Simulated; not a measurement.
# Preparing ThBr4 (I4_1/amd) as a host crystal, part 3 of 5

Before any defect goes in: ThBr4 (I4_1/amd) at rest, and how it screens a charge.

Plane-wave PAW DFT, PBEsol; relaxation of the host's cell and atoms; PAW set soft_1 (the session's first sound run).

So far. Step 3 (Dielectric tensors of the host): The principal values of the electronic dielectric tensor are 4.38, 4.85 and 4.85. The principal values of the static dielectric tensor are 7.43, 12.45 and 12.45.

## 4. Defect free supercell relaxed in its symmetry

This cell, the one that will hold the defects, is built from the relaxed host. Its coarser k-points can move the atoms a little, so it is relaxed from the symmetric sites, as the reference for the test of stability.

This step: plane-wave PAW DFT, PBEsol; relaxation of the defect-free supercell in its symmetry; PAW set soft_1.

System of this step: ThBr4 (I4_1/amd). The cell holds 80 atoms: 16 Th and 64 Br. Cell: a = 14.884 Å, b = 14.884 Å, c = 14.884 Å, α = 106.6°, β = 106.6°, γ = 115.4°.

pristine.symmetric/input.yaml reads:

```yaml
crystal:
  lattice:
    - [-8.8966613127, 8.8966613127, 7.9516301766]
    - [8.8966613127, -8.8966613127, 7.9516301766]
    - [8.8966613127, 8.8966613127, -7.9516301766]
  atoms:
    - { symbol: Th, position: [0.375, 0.125, 0.25] }
    - { symbol: Th, position: [0.0, 0.0, 0.0] }
    - { symbol: Br, position: [0.1201461002, 0.4627019394, 0.1574441608] }
    - { symbol: Br, position: [0.3377019394, 0.4302577787, 0.0925558392] }
    - { symbol: Br, position: [0.0372980606, 0.1947422213, 0.1574441608] }
    - { symbol: Br, position: [0.2548538998, 0.1622980606, 0.0925558392] }
    - { symbol: Br, position: [0.0697422213, 0.1622980606, 0.4074441608] }
    - { symbol: Br, position: [0.0372980606, 0.3798538998, 0.3425558392] }
    - { symbol: Br, position: [0.3052577787, 0.4627019394, 0.3425558392] }
    - { symbol: Br, position: [0.3377019394, 0.2451461002, 0.4074441608] }
    - { symbol: Th, position: [0.375, 0.125, 0.75] }
    - { symbol: Th, position: [0.0, 0.0, 0.5] }
    - { symbol: Br, position: [0.1201461002, 0.4627019394, 0.6574441608] }
    - { symbol: Br, position: [0.3377019394, 0.4302577787, 0.5925558392] }
    - { symbol: Br, position: [0.0372980606, 0.1947422213, 0.6574441608] }
    - { symbol: Br, position: [0.2548538998, 0.1622980606, 0.5925558392] }
    - { symbol: Br, position: [0.0697422213, 0.1622980606, 0.9074441608] }
    - { symbol: Br, position: [0.0372980606, 0.3798538998, 0.8425558392] }
    - { symbol: Br, position: [0.3052577787, 0.4627019394, 0.8425558392] }
    - { symbol: Br, position: [0.3377019394, 0.2451461002, 0.9074441608] }
    - { symbol: Th, position: [0.375, 0.625, 0.25] }
    - { symbol: Th, position: [0.0, 0.5, 0.0] }
    - { symbol: Br, position: [0.1201461002, 0.9627019394, 0.1574441608] }
    - { symbol: Br, position: [0.3377019394, 0.9302577787, 0.0925558392] }
    - { symbol: Br, position: [0.0372980606, 0.6947422213, 0.1574441608] }
    - { symbol: Br, position: [0.2548538998, 0.6622980606, 0.0925558392] }
    - { symbol: Br, position: [0.0697422213, 0.6622980606, 0.4074441608] }
    - { symbol: Br, position: [0.0372980606, 0.8798538998, 0.3425558392] }
    - { symbol: Br, position: [0.3052577787, 0.9627019394, 0.3425558392] }
    - { symbol: Br, position: [0.3377019394, 0.7451461001, 0.4074441608] }
    - { symbol: Th, position: [0.375, 0.625, 0.75] }
    - { symbol: Th, position: [0.0, 0.5, 0.5] }
    - { symbol: Br, position: [0.1201461002, 0.9627019394, 0.6574441608] }
    - { symbol: Br, position: [0.3377019394, 0.9302577787, 0.5925558392] }
    - { symbol: Br, position: [0.0372980606, 0.6947422213, 0.6574441608] }
    - { symbol: Br, position: [0.2548538998, 0.6622980606, 0.5925558392] }
    - { symbol: Br, position: [0.0697422213, 0.6622980606, 0.9074441608] }
    - { symbol: Br, position: [0.0372980606, 0.8798538998, 0.8425558392] }
    - { symbol: Br, position: [0.3052577787, 0.9627019394, 0.8425558392] }
    - { symbol: Br, position: [0.3377019394, 0.7451461001, 0.9074441608] }
    - { symbol: Th, position: [0.875, 0.125, 0.25] }
    - { symbol: Th, position: [0.5, 0.0, 0.0] }
    - { symbol: Br, position: [0.6201461002, 0.4627019394, 0.1574441608] }
    - { symbol: Br, position: [0.8377019394, 0.4302577787, 0.0925558392] }
    - { symbol: Br, position: [0.5372980606, 0.1947422213, 0.1574441608] }
    - { symbol: Br, position: [0.7548538999, 0.1622980606, 0.0925558392] }
    - { symbol: Br, position: [0.5697422213, 0.1622980606, 0.4074441608] }
    - { symbol: Br, position: [0.5372980606, 0.3798538998, 0.3425558392] }
    - { symbol: Br, position: [0.8052577787, 0.4627019394, 0.3425558392] }
    - { symbol: Br, position: [0.8377019394, 0.2451461002, 0.4074441608] }
    - { symbol: Th, position: [0.875, 0.125, 0.75] }
    - { symbol: Th, position: [0.5, 0.0, 0.5] }
    - { symbol: Br, position: [0.6201461002, 0.4627019394, 0.6574441608] }
    - { symbol: Br, position: [0.8377019394, 0.4302577787, 0.5925558392] }
    - { symbol: Br, position: [0.5372980606, 0.1947422213, 0.6574441608] }
    - { symbol: Br, position: [0.7548538999, 0.1622980606, 0.5925558392] }
    - { symbol: Br, position: [0.5697422213, 0.1622980606, 0.9074441608] }
    - { symbol: Br, position: [0.5372980606, 0.3798538998, 0.8425558392] }
    - { symbol: Br, position: [0.8052577787, 0.4627019394, 0.8425558392] }
    - { symbol: Br, position: [0.8377019394, 0.2451461002, 0.9074441608] }
    - { symbol: Th, position: [0.875, 0.625, 0.25] }
    - { symbol: Th, position: [0.5, 0.5, 0.0] }
    - { symbol: Br, position: [0.6201461002, 0.9627019394, 0.1574441608] }
    - { symbol: Br, position: [0.8377019394, 0.9302577787, 0.0925558392] }
    - { symbol: Br, position: [0.5372980606, 0.6947422213, 0.1574441608] }
    - { symbol: Br, position: [0.7548538999, 0.6622980606, 0.0925558392] }
    - { symbol: Br, position: [0.5697422213, 0.6622980606, 0.4074441608] }
    - { symbol: Br, position: [0.5372980606, 0.8798538998, 0.3425558392] }
    - { symbol: Br, position: [0.8052577787, 0.9627019394, 0.3425558392] }
    - { symbol: Br, position: [0.8377019394, 0.7451461001, 0.4074441608] }
    - { symbol: Th, position: [0.875, 0.625, 0.75] }
    - { symbol: Th, position: [0.5, 0.5, 0.5] }
    - { symbol: Br, position: [0.6201461002, 0.9627019394, 0.6574441608] }
    - { symbol: Br, position: [0.8377019394, 0.9302577787, 0.5925558392] }
    - { symbol: Br, position: [0.5372980606, 0.6947422213, 0.6574441608] }
    - { symbol: Br, position: [0.7548538999, 0.6622980606, 0.5925558392] }
    - { symbol: Br, position: [0.5697422213, 0.6622980606, 0.9074441608] }
    - { symbol: Br, position: [0.5372980606, 0.8798538998, 0.8425558392] }
    - { symbol: Br, position: [0.8052577787, 0.9627019394, 0.8425558392] }
    - { symbol: Br, position: [0.8377019394, 0.7451461001, 0.9074441608] }
basis:
  ecutwfc: 420
  xc_grid: 2
hamiltonian:
  xc: pbesol
  pseudopotentials: { kind: paw, paw: { folder: soft_1 }, xc_functional: pbe }
kpoints:
  mp_grid: { grid: [1, 1, 1] }
scf:
  occupations: { method: fermi_dirac, width: 0.01 }
  max_iter: 100
  lower_state_search: "off"
output:
  forces: true
relax:
  f_tol: 0.015
  max_steps: 60
  escape_saddle: false
checkpoint:
  write: "../pristine.symmetric.run"
  compress: false
  write_wavefunctions: false
  write_every: 100000
```

Command:

```sh
> dft run input.yaml --threads 4 --pin off --max-ram 17899MiB --backend cpu --events-out ev --progress --plain --runs-dir out
```

Numbers of over 12 decimals in the logs are rounded to 6 here.

Output:

```text
[...]
Crystal: 80 atoms, lattice volume = 2517.505 Å³
Basis set: ecut = 420 eV, 49135 PW (Γ), exchange–correlation on 200×200×200 points (8 copies of the dense FFT grid, shifted against one another)
Bands: 400, of which v1, the nominal top of the filled ones, is band 320 counted from 1 (319 counted from 0)
Symmetry: 128 space group operations
[...]
k-points: 1
[...]
SCF iter   1: F=—  HF=-384317.613249 eV  |F-HF|=—  |Δ(HF+E_count)|=         —  Δρ=8.40e-2  dr2=6.30e2  ethr=3.10e-3  ⟨swp⟩=5.0  Hψ=1390  notcnv=0
[...]
SCF iter   9: F=-384259.047228 eV  HF=-384259.047230 eV  |F-HF|=2.79e-6  |Δ(HF+E_count)|=   4.82e-7  Δρ=8.19e-6  dr2=4.24e-6  ethr=8.79e-10  ⟨swp⟩=4.0  Hψ=1282  notcnv=0
SCF 1 converged in 9 iterations: F = -384259.047228 eV  dr2 = 4.24e-6
[...]
relax step   1: F+E_penalty+E_count = -384259.04722759 eV  Δ(F+E_penalty+E_count) = +0.000e0 eV  max|allowed force component| = 1.100e-2 eV/Å  Δτ_max = 0.0000 Å  (9 SCF iters, dr2 threshold 5.63e-6 eV, accepted)
[...]
SCF iter   3: F=-384259.047230 eV  HF=-384259.047230 eV  |F-HF|=1.84e-7  |Δ(HF+E_count)|=   2.42e-7  Δρ=1.53e-6  dr2=8.51e-8  ethr=1.56e-11  ⟨swp⟩=4.0  Hψ=1168  notcnv=0
SCF 2 converged in 3 iterations: F = -384259.047230 eV  dr2 = 8.51e-8
relax step   2: F+E_penalty+E_count = -384259.04723034 eV  Δ(F+E_penalty+E_count) = -2.751e-6 eV  max|allowed force component| = 1.109e-2 eV/Å  Δτ_max = 0.0000 Å  (3 SCF iters, accepted)
[...]
the band table was solved once a step of the walk had ended and its energy, with any forces and stress, was formed, with the checks that follow a solve (1623 applications of the Hamiltonian). They found nothing against the state; [...]
SCF converged after 3 iterations
Free energy (F): -384259.047230 eV
[...]
Internal energy: -384259.047230 eV  (E = F + TS)
E sigma→0 (E₀):  -384259.047230 eV
Fermi energy:    6.095217 eV
[...]
--- Forces (eV/Å), atoms counted from 1 ---
  atom   1  Th     0.00000000    -0.00000000    -0.00000000
  atom   2  Th     0.00000000    -0.00000000     0.00000000
  atom   3  Br    -0.00000000    -0.01109033    -0.00301172
  atom   4  Br     0.01109033     0.00000000    -0.00301172
  atom   5  Br    -0.01109033     0.00000000     0.00301172
  atom   6  Br    -0.00000000     0.01109033     0.00301172
  atom   7  Br    -0.00000000    -0.01109033     0.00301172
  atom   8  Br     0.01109033     0.00000000     0.00301172
  atom   9  Br    -0.00000000     0.01109033    -0.00301172
  atom  10  Br    -0.01109033     0.00000000    -0.00301172
  atom  11  Th     0.00000000    -0.00000000    -0.00000000
  atom  12  Th     0.00000000    -0.00000000    -0.00000000
  atom  13  Br    -0.00000000    -0.01109033    -0.00301172
  atom  14  Br     0.01109033     0.00000000    -0.00301172
  atom  15  Br    -0.01109033     0.00000000     0.00301172
  atom  16  Br    -0.00000000     0.01109033     0.00301172
  atom  17  Br    -0.00000000    -0.01109033     0.00301172
  atom  18  Br     0.01109033    -0.00000000     0.00301172
  atom  19  Br    -0.00000000     0.01109033    -0.00301172
  atom  20  Br    -0.01109033    -0.00000000    -0.00301172
  atom  21  Th     0.00000000    -0.00000000    -0.00000000
  atom  22  Th     0.00000000     0.00000000    -0.00000000
  atom  23  Br    -0.00000000    -0.01109033    -0.00301172
  atom  24  Br     0.01109033     0.00000000    -0.00301172
  atom  25  Br    -0.01109033     0.00000000     0.00301172
  atom  26  Br    -0.00000000     0.01109033     0.00301172
  atom  27  Br    -0.00000000    -0.01109033     0.00301172
  atom  28  Br     0.01109033    -0.00000000     0.00301172
  atom  29  Br    -0.00000000     0.01109033    -0.00301172
  atom  30  Br    -0.01109033    -0.00000000    -0.00301172
  atom  31  Th     0.00000000    -0.00000000    -0.00000000
  atom  32  Th     0.00000000    -0.00000000     0.00000000
  atom  33  Br    -0.00000000    -0.01109033    -0.00301172
  atom  34  Br     0.01109033     0.00000000    -0.00301172
  atom  35  Br    -0.01109033     0.00000000     0.00301172
  atom  36  Br    -0.00000000     0.01109033     0.00301172
  atom  37  Br    -0.00000000    -0.01109033     0.00301172
  atom  38  Br     0.01109033    -0.00000000     0.00301172
  atom  39  Br    -0.00000000     0.01109033    -0.00301172
  atom  40  Br    -0.01109033     0.00000000    -0.00301172
[...]
atom  69  Br    -0.00000000     0.01109033    -0.00301172
  atom  70  Br    -0.01109033     0.00000000    -0.00301172
  atom  71  Th     0.00000000    -0.00000000     0.00000000
  atom  72  Th     0.00000000     0.00000000     0.00000000
  atom  73  Br    -0.00000000    -0.01109033    -0.00301172
  atom  74  Br     0.01109033    -0.00000000    -0.00301172
  atom  75  Br    -0.01109033     0.00000000     0.00301172
  atom  76  Br    -0.00000000     0.01109033     0.00301172
  atom  77  Br    -0.00000000    -0.01109033     0.00301172
  atom  78  Br     0.01109033    -0.00000000     0.00301172
  atom  79  Br    -0.00000000     0.01109033    -0.00301172
  atom  80  Br    -0.01109033     0.00000000    -0.00301172
  max |Σ_I F_I| component: 3.47e-17 eV/Å
--- Band table (eV) ---
[...]
--- Relaxed structure (2 steps of the walk, 2 accepted, 0 SCFs on fresh bases) ---
  F+E_penalty+E_count = -384259.04723034 eV   max|allowed force component| = 1.109e-2 eV/Å
  atoms:
    - { symbol: Th, position: [0.375000, 0.125000, 0.250000] }
    - { symbol: Th, position: [-1.3205582428238584e-18, -2.558717127227349e-18, 0.0] }
    - { symbol: Br, position: [0.120146, 0.462702, 0.157444] }
    - { symbol: Br, position: [0.337702, 0.430258, 0.092556] }
    - { symbol: Br, position: [0.037298, 0.194742, 0.157444] }
    - { symbol: Br, position: [0.254854, 0.162298, 0.092556] }
    - { symbol: Br, position: [0.069742, 0.162298, 0.407444] }
    - { symbol: Br, position: [0.037298, 0.379854, 0.342556] }
    - { symbol: Br, position: [0.305258, 0.462702, 0.342556] }
    - { symbol: Br, position: [0.337702, 0.245146, 0.407444] }
    - { symbol: Th, position: [0.375000, 0.125000, 0.750000] }
    - { symbol: Th, position: [0.0, 0.0, 0.5] }
    - { symbol: Br, position: [0.120146, 0.462702, 0.657444] }
    - { symbol: Br, position: [0.337702, 0.430258, 0.592556] }
    - { symbol: Br, position: [0.037298, 0.194742, 0.657444] }
    - { symbol: Br, position: [0.254854, 0.162298, 0.592556] }
    - { symbol: Br, position: [0.069742, 0.162298, 0.907444] }
    - { symbol: Br, position: [0.037298, 0.379854, 0.842556] }
    - { symbol: Br, position: [0.305258, 0.462702, 0.842556] }
    - { symbol: Br, position: [0.337702, 0.245146, 0.907444] }
    - { symbol: Th, position: [0.375000, 0.625, 0.250000] }
    - { symbol: Th, position: [0.0, 0.5, 0.0] }
    - { symbol: Br, position: [0.120146, 0.962702, 0.157444] }
    - { symbol: Br, position: [0.337702, 0.930258, 0.092556] }
    - { symbol: Br, position: [0.037298, 0.694742, 0.157444] }
    - { symbol: Br, position: [0.254854, 0.662298, 0.092556] }
    - { symbol: Br, position: [0.069742, 0.662298, 0.407444] }
    - { symbol: Br, position: [0.037298, 0.879854, 0.342556] }
    - { symbol: Br, position: [0.305258, 0.962702, 0.342556] }
    - { symbol: Br, position: [0.337702, 0.745146, 0.407444] }
    - { symbol: Th, position: [0.375, 0.625, 0.75] }
    - { symbol: Th, position: [0.0, 0.5, 0.5] }
    - { symbol: Br, position: [0.120146, 0.962702, 0.657444] }
    - { symbol: Br, position: [0.337702, 0.930258, 0.592556] }
    - { symbol: Br, position: [0.037298, 0.694742, 0.657444] }
    - { symbol: Br, position: [0.254854, 0.662298, 0.592556] }
    - { symbol: Br, position: [0.069742, 0.662298, 0.907444] }
    - { symbol: Br, position: [0.037298, 0.879854, 0.842556] }
    - { symbol: Br, position: [0.305258, 0.962702, 0.842556] }
    - { symbol: Br, position: [0.337702, 0.745146, 0.907444] }
    - { symbol: Th, position: [0.875, 0.125, 0.250000] }
    - { symbol: Th, position: [0.5, 0.0, 0.0] }
    - { symbol: Br, position: [0.620146, 0.462702, 0.157444] }
    - { symbol: Br, position: [0.837702, 0.430258, 0.092556] }
    - { symbol: Br, position: [0.537298, 0.194742, 0.157444] }
    - { symbol: Br, position: [0.754854, 0.162298, 0.092556] }
    - { symbol: Br, position: [0.569742, 0.162298, 0.407444] }
    - { symbol: Br, position: [0.537298, 0.379854, 0.342556] }
    - { symbol: Br, position: [0.805258, 0.462702, 0.342556] }
    - { symbol: Br, position: [0.837702, 0.245146, 0.407444] }
    - { symbol: Th, position: [0.875000, 0.125000, 0.750000] }
    - { symbol: Th, position: [0.5, 0.0, 0.5] }
[...]
- { symbol: Th, position: [0.875000, 0.625000, 0.250000] }
    - { symbol: Th, position: [0.5, 0.5, 0.0] }
[...]
- { symbol: Br, position: [0.569742, 0.662298, 0.407444] }
    - { symbol: Br, position: [0.537298, 0.879854, 0.342556] }
    - { symbol: Br, position: [0.805258, 0.962702, 0.342556] }
    - { symbol: Br, position: [0.837702, 0.745146, 0.407444] }
    - { symbol: Th, position: [0.875000, 0.625, 0.750000] }
    - { symbol: Th, position: [0.5, 0.5, 0.5] }
    - { symbol: Br, position: [0.620146, 0.962702, 0.657444] }
    - { symbol: Br, position: [0.837702, 0.930258, 0.592556] }
    - { symbol: Br, position: [0.537298, 0.694742, 0.657444] }
    - { symbol: Br, position: [0.754854, 0.662298, 0.592556] }
    - { symbol: Br, position: [0.569742, 0.662298, 0.907444] }
    - { symbol: Br, position: [0.537298, 0.879854, 0.842556] }
    - { symbol: Br, position: [0.805258, 0.962702, 0.842556] }
    - { symbol: Br, position: [0.837702, 0.745146, 0.907444] }
```

It took 47 s on 4 threads of Arm Neoverse V2, shared host; peak memory 3 GiB.

Hardly anything moved in the relaxation; the energy changed by under 0.2 meV an atom.

[end of part 3 of 5]

[Logs are printed without paths, hosts, clocks, repeated set-up lines and the standing remarks that a program may print on its own settings, such as how far it seeks lower states.]

[Hosts, paths, dates, database ids (printed as entryN), source tags and the programs' standing remarks are cut or masked in the printed files.]

[Runs of the host that timed out are not shown.]

[For some hosts the program warned that the k-mesh of the response run may be too coarse for force constants and the static dielectric constant; such warnings are not always shown.]
